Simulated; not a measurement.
# Bilayer T-PtS2: surface electronic structure, part 2 of 3

How far below the vacuum do the levels of bilayer T-PtS2 lie, and where along the normal do they sit? Spin–orbit coupling is left out of the bands unless a step names it.

DFT, PBE, plane-wave PAW, default files, scalar-relativistic.

So far, gap on the k-mesh (eV): step 2 (the crystal that the slab is cut from) 0.840.

## Step 4: Layer-resolved bands, DOS and potential

This is the main run. States are solved along the surface zone's path and weighed by where they lie along the normal, since photoemission sees the top layers.

Input file input.yaml:

```yaml
crystal:
  lattice:
    - [3.561024357, 0.0, 0.0]
    - [-1.7805121785, 3.0839375566, 0.0]
    - [0.0, 0.0, 22.3264152]
  atoms:
    - { symbol: S, position: [0.3333333333, 0.6666666667, 0.6599141162] }
    - { symbol: Pt, position: [0.0, 0.0, 0.6042914612] }
    - { symbol: S, position: [0.6666666667, 0.3333333333, 0.5501402884] }
    - { symbol: S, position: [0.3333333333, 0.6666666667, 0.4498597116] }
    - { symbol: Pt, position: [0.0, 0.0, 0.3957085388] }
    - { symbol: S, position: [0.6666666667, 0.3333333333, 0.3400858838] }
kpoints:
  mp_grid: { grid: [12, 12, 1] }
scf:
  occupations: { method: fermi_dirac, width: 0.02 }
  n_extra_bands: 8
hamiltonian:
  xc: pbe
  pseudopotentials: { kind: paw }
output:
  forces: true
  write_potential: true
  volumetric_format: []
  efg: { contact_densities: true }
  dos:
    projected: true
    de: 0.05
    e_range: [-30, 12]
    method: { smearing: { sigma: 0.12, scheme: gaussian } }
  eigenstates:
    kpoints:
      - [0.33333333, 0.33333333, 0.0]
      - [0.31666667, 0.31666667, 0.0]
      - [0.3, 0.3, 0.0]
      - [0.28333333, 0.28333333, 0.0]
      - [0.26666667, 0.26666667, 0.0]
      - [0.25, 0.25, 0.0]
      # [... 40 more points ...]
      - [0.36666667, 0.26666667, 0.0]
      - [0.35, 0.3, 0.0]
    e_range: [-8.0, 6.0]
    unfold:
      supercell_matrix: [[1, 0, 0], [0, 1, 0], [0, 0, 1]]
      layers:
        axis: 3
        edges: [0.156765, 0.417962, 0.582038, 0.582485, 0.843235]
```

Started as:

```console
dft run input.yaml --threads 2 --pin off --max-ram 4096MiB --backend cpu --events-out ev --progress --plain --runs-dir out
```

Numbers of over 12 decimals in the logs are rounded to 6 here.

What it wrote:

```text
[...]
Crystal: 6 atoms, lattice volume = 245.188 Å³
Basis set: ecut = 420 eV, 4749 PW (Γ), exchange–correlation on 48×48×300 points (8 copies of the dense FFT grid, shifted against one another)
Bands: 38, of which v1, the nominal top of the filled ones, is band 30 counted from 1 (29 counted from 0)
Symmetry: 12 space group operations
[...]
k-points: 19 of 144
[...]
SCF iter   1: F=—  HF=-28656.350588 eV  |F-HF|=—  |Δ(HF+E_count)|=         —  Δρ=2.26e-3  dr2=1.96e-2  ethr=1.77e-3  ⟨swp⟩=10.9  Hψ=3910  notcnv=0  defer=1
[...]
SCF iter   8: F=-28656.350774 eV  HF=-28656.350774 eV  |F-HF|=1.46e-8  |Δ(HF+E_count)|=   2.45e-8  Δρ=2.06e-6  dr2=2.81e-8  ethr=1.67e-10  ⟨swp⟩=17.5  Hψ=6715  notcnv=0
SCF 1 converged in 8 iterations: F = -28656.350774 eV  dr2 = 2.81e-8
[...]
NSCF: frozen V_eff on 48 k-points
SCF converged after 8 iterations
Free energy (F): -28656.350774 eV
[...]
Internal energy: -28656.350774 eV  (E = F + TS)
E sigma→0 (E₀):  -28656.350774 eV
Fermi energy:    2.268673 eV
[...]
--- Forces (eV/Å), atoms counted from 1 ---
  atom   1  S     -0.00000000     0.00000000     0.10492051
  atom   2  Pt     0.00000000    -0.00000000     0.13105974
  atom   3  S     -0.00000000    -0.00000000     0.10562489
  atom   4  S     -0.00000000     0.00000000    -0.10562489
  atom   5  Pt     0.00000000     0.00000000    -0.13105974
  atom   6  S      0.00000000    -0.00000000    -0.10492051
  max |Σ_I F_I| component: 1.62e-17 eV/Å
[...]
atom   1  S  V_zz =    -6.056732   η = 0.0000   by run symmetry: allowed
            electrostatic potential = -1626.998559 V   contact ρ = 19771.907029 e/Å³
  atom   2  Pt V_zz =    +8.322805   η = 0.0000   by run symmetry: allowed
            electrostatic potential = -16102.243996 V   contact ρ = 12084567.834133 e/Å³
  atom   3  S  V_zz =    -4.686603   η = 0.0000   by run symmetry: allowed
            electrostatic potential = -1626.749411 V   contact ρ = 19772.925576 e/Å³
  atom   4  S  V_zz =    -4.686603   η = 0.0000   by run symmetry: allowed
            electrostatic potential = -1626.749411 V   contact ρ = 19772.925576 e/Å³
  atom   5  Pt V_zz =    +8.322805   η = 0.0000   by run symmetry: allowed
            electrostatic potential = -16102.243996 V   contact ρ = 12084567.834133 e/Å³
  atom   6  S  V_zz =    -6.056732   η = 0.0000   by run symmetry: allowed
            electrostatic potential = -1626.998559 V   contact ρ = 19771.907029 e/Å³
--- Band table (eV; the first three rows and the last of 19) ---
  k-point 0: bands = [... 26 lower, 0.4713, 0.7555, 0.7555, 1.6687, 3.8668, 3.8668, 4.4205, 4.4205, ... 4 higher]
  k-point 1: bands = [... 26 lower, 0.6078, 0.7991, 0.8498, 1.8807, 3.5125, 3.7328, 4.0064, 4.3312, ... 4 higher]
  k-point 2: bands = [... 26 lower, 0.6698, 0.8354, 0.8994, 1.6907, 3.1735, 3.3336, 3.4940, 4.1489, ... 4 higher]
  k-point 18: bands = [... 26 lower, 0.0008, 0.0008, 0.3974, 0.3974, 2.8077, 2.8077, 3.8019, 3.8019, ... 4 higher]
```

The job ended after 12 s (2 threads of Intel Xeon Platinum 8488C (Sapphire Rapids), shared host; peak memory 0.68 GiB; 23 s of CPU time).

This step gave:

```
free energy                                                         : -28656.3508 eV
Fermi energy                                                        : 2.269 eV
gap on the k-mesh                                                   : 0.7683 eV
share of occupied states in no projected shell                      : 0.0103 of the occupied states in the window
ionisation potential, upper face                                    : 5.460 eV
upper vacuum level less the lowest empty level (Kohn–Sham affinity) : 4.742 eV
ionisation potential, lower face                                    : 5.460 eV
gap on the path                                                     : 0.718 eV
```

A(k,E), total over k along the path and E. Zero: valence-band maximum.

Values in eV⁻¹, 12 rows by 16 columns, each cell a mean:
```
0.7 0.8 0.3 0.1 1.0 2.3 2.9 2.6 2.0 1.3 1.8 1.7 1.9 1.9 0.8 0.7
0.0 0.0 0.0 0.0 0.0 0.1 0.3 0.2 0.1 0.0 0.1 0.1 0.1 0.1 0.0 0.0
0.1 0.1 0.1 0.1 0.1 0.7 1.8 1.2 0.5 0.2 0.3 0.8 0.9 0.5 0.2 0.1
2.0 2.5 2.5 2.4 2.7 3.1 1.9 2.4 2.9 2.5 2.5 2.8 2.7 3.0 2.4 1.8
1.7 1.0 1.1 1.2 1.0 0.2 0.1 0.2 0.4 0.9 0.9 0.2 0.1 0.2 1.1 1.9
0.1 0.3 0.9 1.0 1.2 1.1 1.2 1.1 1.3 1.1 0.7 0.1 0.1 0.1 0.1 0.1
3.0 1.9 2.2 3.8 4.2 4.4 5.0 4.5 4.0 4.5 3.4 1.4 0.9 1.4 2.3 3.1
1.5 3.8 3.9 1.9 1.7 1.9 1.1 1.6 1.9 1.6 2.4 4.9 5.0 3.6 2.3 1.4
2.9 1.7 0.5 0.5 0.8 3.0 3.3 3.4 2.2 1.7 2.5 2.7 3.5 4.2 3.2 3.1
3.3 3.8 3.7 3.7 3.0 0.6 0.2 0.3 1.7 2.4 2.0 2.5 2.3 2.7 3.6 3.2
2.8 3.1 3.3 3.8 3.0 1.7 1.2 1.3 2.4 3.7 3.8 2.9 2.7 2.6 2.8 3.1
2.4 2.6 2.2 1.5 2.3 3.7 4.0 4.0 3.0 1.7 1.7 1.7 1.0 1.3 2.1 2.3
```
Columns: k along the path (Å⁻¹) from 0 to 2.78; rows upwards: E (eV) from -7.31 to 5.47.

A(k,E), top over k along the path and E. Zero: valence-band maximum.

Values in eV⁻¹, 12 rows by 16 columns, each cell a mean:
```
0.21 0.24 0.08 0.04 0.34 0.75 0.98 0.87 0.69 0.42 0.60 0.60 0.67 0.65 0.25 0.21
0.01 0.01 0.01 0.01 0.01 0.03 0.10 0.05 0.02 0.02 0.02 0.02 0.03 0.02 0.01 0.01
0.03 0.02 0.02 0.02 0.03 0.21 0.58 0.40 0.15 0.06 0.10 0.25 0.29 0.17 0.08 0.03
0.61 0.82 0.79 0.75 0.87 1.03 0.62 0.78 0.93 0.78 0.81 0.95 0.94 1.01 0.81 0.57
0.63 0.36 0.37 0.41 0.33 0.07 0.03 0.04 0.13 0.33 0.32 0.08 0.03 0.05 0.39 0.68
0.04 0.12 0.29 0.33 0.38 0.30 0.26 0.27 0.39 0.36 0.21 0.03 0.02 0.02 0.03 0.04
1.14 0.71 0.78 1.29 1.37 1.40 1.54 1.43 1.27 1.48 1.15 0.42 0.23 0.42 0.85 1.19
0.46 1.32 1.39 0.69 0.55 0.53 0.28 0.44 0.57 0.52 0.84 1.83 1.93 1.42 0.80 0.40
1.05 0.66 0.18 0.18 0.28 1.14 1.28 1.31 0.84 0.61 0.88 0.95 1.16 1.45 1.19 1.12
1.24 1.40 1.26 1.24 1.03 0.21 0.08 0.11 0.59 0.81 0.72 0.89 0.87 1.00 1.33 1.22
1.02 1.06 1.15 1.37 1.12 0.61 0.45 0.49 0.88 1.32 1.32 0.92 0.83 0.79 0.89 1.11
0.57 0.69 0.59 0.44 0.77 1.33 1.46 1.44 1.06 0.55 0.50 0.48 0.27 0.38 0.57 0.55
```
Columns: k along the path (Å⁻¹) from 0 to 2.78; rows upwards: E (eV) from -7.31 to 5.47.

A(k,E), middle over k along the path and E. Zero: valence-band maximum.

Ten even steps from '_' (0.01 eV⁻¹) to '@' (2.76 eV⁻¹), each cell a mean:
```
::..::..__________............::..::::--::......::--::....::
____________________..::--::..__________..::..::..__________
____________________________________________________________
____________________________________________________________
____________________________________________________________
__....____....____..--==++==--::::....::::--------::::....__
----::==--..::==++====--::--====------------==--------::::--
::::::::--====::....__________..--..__......______..::----::
____..________..____________________..______________________
________________..::::------::::..__________________________
______........::..______________..::::..____________________
......::..::==++**##%%%%@@%%########==....::..__..::::::....
----::..--======::::::------::::::--++**--....::::::::::----
____::----::..____--++--::--++==..____::==++--::::::....____
::--++++--::::----..____________------::----++##++======--::
==--..______________..::--::..__________::--==--==--..::====
--::::::::::::--======::..::--++--::::----::::--::====------
..--====--::--==..______________::--::..............::::::..
____::::--++--..........__........::::::......::::::----____
--====----------::..____________::--==++++++++++==------++--
%%%%######++==--==++************==------::__________..::##%%
______________......__________..........::==::::::--====..__
```
Columns: k along the path (Å⁻¹) from 0 to 2.78; rows upwards: E (eV) from -7.31 to 5.47.

Peaks of A(k,E) at the labelled points: for each region the eleven nearest the zero at most, each over 6 % of that point's highest, and the highest may be left out; weight and spread sum the levels within three half widths or 0.3 eV, so near peaks share levels. Peaks of the spectral function, the first 40 of 99 rows:

| point | weight on | E (eV) | A (1/eV) | weight near the peak | rms spread of levels (eV) |
| --- | --- | --- | --- | --- | --- |
| K | total | -6.01 | 13.37 | 3 | 0.061 |
| K | total | -4.41 | 14.59 | 4 | 0.061 |
| K | total | -4.29 | 14.44 | 4 | 0.061 |
| K | total | -3.67 | 6.955 | 3 | 0.131 |
| K | total | -3.39 | 12.55 | 3 | 0.131 |
| K | total | -2.73 | 6.442 | 1 | 0 |
| K | total | -1.87 | 12.69 | 2 | 0 |
| K | total | -1.49 | 12.61 | 2 | 0 |
| K | total | 0.93 | 12.78 | 2 | 0 |
| K | total | 1.93 | 12.55 | 2 | 0 |
| K | total | 5.39 | 6.367 | 1 | 0 |
| K | top | -5.99 | 5.701 | 1.199 | 0.058 |
| K | top | -4.41 | 5.603 | 1.525 | 0.061 |
| K | top | -4.29 | 5.456 | 1.525 | 0.061 |
| K | top | -3.67 | 2.217 | 1.08 | 0.126 |
| K | top | -3.39 | 4.792 | 1.08 | 0.126 |
| K | top | -2.73 | 1.612 | 0.247 | 0 |
| K | top | -1.87 | 4.645 | 0.731 | 0 |
| K | top | -1.49 | 4.996 | 0.794 | 0 |
| K | top | 0.93 | 4.673 | 0.732 | 0 |
| K | top | 1.93 | 3.89 | 0.62 | 0 |
| K | top | 5.39 | 1.776 | 0.279 | 0 |
| K | middle | -6.01 | 1.976 | 0.593 | 0.064 |
| K | middle | -4.41 | 3.342 | 0.937 | 0.061 |
| K | middle | -4.29 | 3.482 | 0.937 | 0.061 |
| K | middle | -3.67 | 2.518 | 0.83 | 0.138 |
| K | middle | -3.39 | 2.904 | 0.83 | 0.138 |
| K | middle | -2.73 | 3.211 | 0.506 | 0 |
| K | middle | -1.87 | 3.348 | 0.529 | 0 |
| K | middle | -1.49 | 2.571 | 0.405 | 0 |
| K | middle | 0.93 | 3.377 | 0.528 | 0 |
| K | middle | 1.93 | 4.724 | 0.754 | 0 |
| K | middle | 5.39 | 2.801 | 0.44 | 0 |
| Γ | total | -3.79 | 23.18 | 4 | 0.015 |
| Γ | total | -2.33 | 6.543 | 1 | 0 |
| Γ | total | -1.69 | 13.26 | 4 | 0.142 |
| Γ | total | -1.41 | 13.51 | 6 | 0.232 |
| Γ | total | -1.13 | 13.05 | 4 | 0.142 |
| Γ | total | -0.21 | 6.465 | 1 | 0 |
| Γ | total | 1.99 | 12.84 | 2 | 0 |

The DOS has structure finer than the step of the table below, so its rows give means over 1 eV, whole bins alone (the curve runs from -17.1 to 5.11 eV). Peaks (eV: height): total -13.1: 10.2, -6.3: 9.23, -4.4: 9.22, -3.0: 11.5; S 3p -6.3: 4.09, -1.6: 4.66, -1.3: 4.93, 2.0: 4.57; Pt 5d -6.2: 4.80, -4.4: 5.01, -3.0: 8.29, 2.0: 2.06; S 3s -13.1: 8.71; Pt 6s -14.3: 0.427, -13.9: 0.380, -6.8: 0.487, -3.0: 0.483.

* holds the states left over by the projection beside any projected weight of its own. The DOS by E, zero at the valence-band maximum; means over each step; values in states/eV/cell:

| E (eV) | total | S 3p | Pt 5d | S 3s | Pt 6s | Pt 6p* |
| --- | --- | --- | --- | --- | --- | --- |
| -16 | 5.4e-4 | 1.1e-5 | 0 | 3.2e-4 | 2.1e-4 | 0 |
| -15 | 0.716 | 0.0304 | 0.00758 | 0.450 | 0.226 | 9.5e-4 |
| -14 | 2.10 | 0.0997 | 0.117 | 1.56 | 0.308 | 0.00588 |
| -13 | 5.03 | 0.108 | 0.550 | 4.26 | 0.0859 | 0.0125 |
| -12 | 0.160 | 0.00176 | 0.00768 | 0.150 | 1.9e-5 | 3.9e-4 |
| -11 | 0 | 0 | 0 | 0 | 0 | 0 |
| -10 | 0 | 0 | 0 | 0 | 0 | 0 |
| -9 | 0 | 0 | 0 | 0 | 0 | 0 |
| -8 | 0.0363 | 0.0200 | 0.00997 | 7.0e-4 | 0.00525 | 3.2e-4 |
| -7 | 3.24 | 1.73 | 1.13 | 0.0722 | 0.284 | 0.0311 |
| -6 | 6.85 | 3.00 | 3.45 | 0.170 | 0.150 | 0.0727 |
| -5 | 4.86 | 2.12 | 2.27 | 0.248 | 0.157 | 0.0670 |
| -4 | 4.92 | 1.69 | 2.94 | 0.163 | 0.0545 | 0.0695 |
| -3 | 6.20 | 1.95 | 3.80 | 0.159 | 0.203 | 0.0816 |
| -2 | 5.29 | 3.19 | 1.86 | 0.0999 | 0.0426 | 0.0997 |
| -1 | 4.17 | 3.05 | 0.975 | 0.0397 | 0.0153 | 0.0870 |
| 0 | 0.437 | 0.341 | 0.0689 | 0.0140 | 0.00354 | 0.00936 |
| 1 | 3.20 | 1.81 | 1.10 | 0.163 | 0.00827 | 0.120 |
| 2 | 4.73 | 3.06 | 1.38 | 0.106 | 0.0187 | 0.161 |
| 3 | 0.0744 | 0.0517 | 0.0215 | 1.5e-4 | 1.9e-6 | 0.00113 |
| 4 | 0.00867 | 9.3e-5 | 1.5e-5 | 1.2e-4 | 2.2e-4 | 0.00823 |

This run's widths, added to any smearing of the DOS itself: Gaussian 0.3 eV, Lorentzian 0.05 eV plus 0.08 an eV of depth. The intensity by binding energy, zero at the valence-band maximum; values in % of the maximum within 13 eV:

| binding energy (eV) | 150 eV | 1486.7 eV | 5950 eV |
| --- | --- | --- | --- |
| -1.0 | 1.54 | 1.10 | 1.04 |
| -0.5 | 2.37 | 1.51 | 1.41 |
| 0.0 | 12.8 | 4.68 | 3.86 |
| 0.5 | 25.4 | 10.2 | 8.62 |
| 1.0 | 76.7 | 30.7 | 25.8 |
| 1.5 | 98.2 | 48.1 | 42.3 |
| 2.0 | 80.3 | 49.5 | 45.5 |
| 2.5 | 63.6 | 52.3 | 50.2 |
| 3.0 | 77.6 | 99.3 | 99.2 |
| 3.5 | 40.8 | 48.4 | 47.9 |
| 4.0 | 56.9 | 65.9 | 65.0 |
| 4.5 | 77.4 | 76.6 | 74.8 |
| 5.0 | 61.2 | 52.5 | 50.9 |
| 5.5 | 66.2 | 53.3 | 51.4 |
| 6.0 | 77.1 | 69.3 | 67.1 |
| 6.5 | 66.6 | 55.8 | 53.9 |
| 7.0 | 42.1 | 29.9 | 28.7 |
| 7.5 | 18.3 | 12.6 | 12.1 |
| 8.0 | 7.88 | 5.69 | 5.50 |
| 8.5 | 4.87 | 3.56 | 3.44 |
| 9.0 | 3.81 | 2.72 | 2.64 |
| 9.5 | 3.48 | 2.39 | 2.31 |
| 10.0 | 3.61 | 2.36 | 2.29 |
| 10.5 | 4.23 | 2.64 | 2.55 |
| 11.0 | 5.62 | 3.36 | 3.25 |
| 11.5 | 8.69 | 5.01 | 4.85 |
| 12.0 | 16.2 | 9.16 | 8.84 |
| 12.5 | 34.0 | 19.0 | 18.3 |
| 13.0 | 53.5 | 29.9 | 28.9 |
| 13.5 | 46.5 | 26.0 | 25.4 |
| 14.0 | 31.5 | 17.3 | 17.2 |
| 14.5 | 20.8 | 11.2 | 11.3 |
| 15.0 | 13.1 | 7.03 | 7.23 |
| 15.5 | 7.68 | 4.17 | 4.28 |
| 16.0 | 4.64 | 2.56 | 2.60 |
| 16.5 | 3.11 | 1.74 | 1.75 |
| 17.0 | 2.26 | 1.28 | 1.28 |

Maxima picked by a test of local sharpness, so broad peaks and shoulders can be missing; peaks within 0.45 eV of a curve's cut are left out. Valence peaks, by row:

| photon energy (eV) | binding energy (eV) | height (% of the maximum within 13 eV) | main shell | its share (%) |
| --- | --- | --- | --- | --- |
| 150 | 13.11 | 54.42 | S 3s | 92.19 |
| 150 | 6.112 | 78.36 | S 3p | 69.93 |
| 150 | 4.412 | 78.17 | S 3p | 63.68 |
| 150 | 2.912 | 80.04 | S 3p | 58.58 |
| 150 | 1.362 | 100 | S 3p | 87.23 |
| 1487 | 13.11 | 30.49 | S 3s | 76.46 |
| 1487 | 6.112 | 70.73 | Pt 5d | 88.49 |
| 1487 | 4.362 | 79.92 | Pt 5d | 89.54 |
| 1487 | 3.012 | 100 | Pt 5d | 92.68 |
| 1487 | 2.112 | 50.26 | Pt 5d | 83.23 |
| 1487 | 1.662 | 49.54 | Pt 5d | 79.83 |
| 5950 | 13.11 | 29.47 | S 3s | 74.04 |
| 5950 | 6.112 | 68.53 | Pt 5d | 94.06 |
| 5950 | 4.362 | 78.26 | Pt 5d | 94.17 |
| 5950 | 3.012 | 100 | Pt 5d | 95.44 |
| 5950 | 2.162 | 46.61 | Pt 5d | 92.46 |

From the valence-band maximum. The planar mean, electrostatic potential by z:

| z (Å) | planar mean, electrostatic potential (eV) |
| --- | --- |
| 0 | 5.46 |
| 1 | 5.46 |
| 2 | 5.46 |
| 3 | 5.46 |
| 4 | 5.46 |
| 5 | 5.44 |
| 6 | 5.15 |
| 7 | -1.03 |
| 8 | -8.31 |
| 9 | -14.2 |
| 10 | -6.85 |
| 11 | 2.46 |
| 12 | -5.02 |
| 13 | -11.6 |
| 14 | -11.0 |
| 15 | -4.93 |
| 16 | 4.61 |
| 17 | 5.42 |
| 18 | 5.46 |
| 19 | 5.46 |
| 20 | 5.46 |
| 21 | 5.46 |
| 22 | 5.46 |

Shapes are the site's partial DOS without matrix elements, which overweights lines from ligand s bands. The intensity by emission energy less the core level's binding energy, zero at the valence-band maximum; read off at these points; values in % of the unpolarised maximum:

| emission energy less the core level's binding energy (eV) | S K-beta | S K-beta, E along x | S K-beta, E along y | S K-beta, E along z | S L2,3 | Pt L-beta5 |
| --- | --- | --- | --- | --- | --- | --- |
| -17.0 | 0.738 | 0.678 | 0.678 | 0.858 | 4.39 | 8.14 |
| -16.0 | 1.08 | 0.931 | 0.931 | 1.38 | 9.67 | 9.93 |
| -15.0 | 1.87 | 1.49 | 1.49 | 2.64 | 27.1 | 12.2 |
| -14.0 | 2.91 | 2.26 | 2.26 | 4.20 | 65.5 | 14.8 |
| -13.0 | 3.10 | 2.39 | 2.39 | 4.52 | 97.9 | 17.5 |
| -12.0 | 2.43 | 2.17 | 2.17 | 2.96 | 36.4 | 20.4 |
| -11.0 | 2.58 | 2.61 | 2.61 | 2.51 | 10.6 | 24.4 |
| -10.0 | 3.63 | 3.87 | 3.87 | 3.15 | 4.91 | 30.5 |
| -9.0 | 6.37 | 7.00 | 7.00 | 5.11 | 2.99 | 40.0 |
| -8.0 | 16.1 | 18.2 | 18.2 | 12.0 | 2.48 | 53.6 |
| -7.0 | 47.9 | 54.7 | 54.7 | 34.4 | 4.34 | 70.1 |
| -6.0 | 72.0 | 81.5 | 81.5 | 53.1 | 7.67 | 85.7 |
| -5.0 | 67.9 | 68.6 | 68.6 | 66.4 | 10.2 | 96.4 |
| -4.0 | 58.7 | 61.1 | 61.1 | 54.0 | 7.34 | 100.0 |
| -3.0 | 64.8 | 65.1 | 65.1 | 64.0 | 6.99 | 95.3 |
| -2.0 | 92.0 | 76.4 | 76.4 | 123 | 5.10 | 82.9 |
| -1.6 | 99.8 | 82.6 | 82.6 | 134 | 4.00 | 76.3 |
| -1.5 | 99.8 | 82.9 | 82.9 | 134 | 3.73 | 74.6 |
| -1.0 | 82.4 | 68.6 | 68.6 | 110 | 2.36 | 65.9 |
| 0.0 | 25.2 | 19.2 | 19.2 | 37.3 | 1.11 | 49.1 |
| 1.0 | 7.03 | 5.84 | 5.84 | 9.42 | 0.364 | 35.7 |

Shapes are the site's partial DOS without matrix elements, which overweights lines from ligand s bands. Emission peaks, by row:

| line | energy (eV) | height (%) |
| --- | --- | --- |
| S K-beta | -5.912 | 72.17 |
| S K-beta | -1.562 | 100 |
| S K-beta, E along x | -6.062 | 81.59 |
| S K-beta, E along x | -1.512 | 83 |
| S K-beta, E along y | -6.062 | 81.59 |
| S K-beta, E along y | -1.512 | 83 |
| S K-beta, E along z | -4.762 | 67.77 |
| S K-beta, E along z | -1.612 | 134.3 |
| S L2,3 | -13.16 | 100 |
| S L2,3 | -2.762 | 7.42 |
| Pt L-beta5 | -4.062 | 100 |

Recipe: projected DOS times atomic cross section and asymmetry factor (unpolarised light, 54.7° from the beam), occupied states only, Fermi edge at 300 K, a Lorentzian width of 0.05 eV growing by 0.08 eV per eV of binding energy, and a resolution of 0.3 eV. Each atom is damped by exp[−depth/(λ cos θ)], θ = 0° from the normal, λ from the universal curve. Curves are cut 10 eV under the photon energy, above any shell that the free atom's threshold puts out of reach, or at the lower edge of the window: 17.1 eV at 150 eV, 17.1 eV at 1486.7 eV and 17.1 eV at 5950 eV. A star in tables and legends marks shells that hold the states left over by the projection (1.0 % of the filled ones), a stand-in for orbitals that the files don't project on. Matrix elements of the solid and inelastic losses aren't modelled, nor non-dipole terms, which matter above 3 keV.

How the area divides among the shells (%):

| shell | 150 eV | 1486.7 eV | 5950 eV |
| --- | --- | --- | --- |
| S 3s | 23.1 | 14.4 | 14.0 |
| S 3p | 58.1 | 8.8 | 2.5 |
| Pt 6s | 0.4 | 0.8 | 2.1 |
| Pt 5d | 18.4 | 75.9 | 81.2 |

(Part 2 of 3 ends here.)

[Logs are printed without paths, hosts, clocks, repeated set-up lines and the standing remarks that a program may print on its own settings, such as how far it seeks lower states.]

[Hosts, paths, dates, database ids (printed as entryN), source tags and the programs' standing remarks are cut or masked in the printed files.]

[Maps of the electrostatic potential energy from the program leave out the sawtooth potential of an applied field or a dipole correction, so their vacuum need not be flat; work functions include it.]
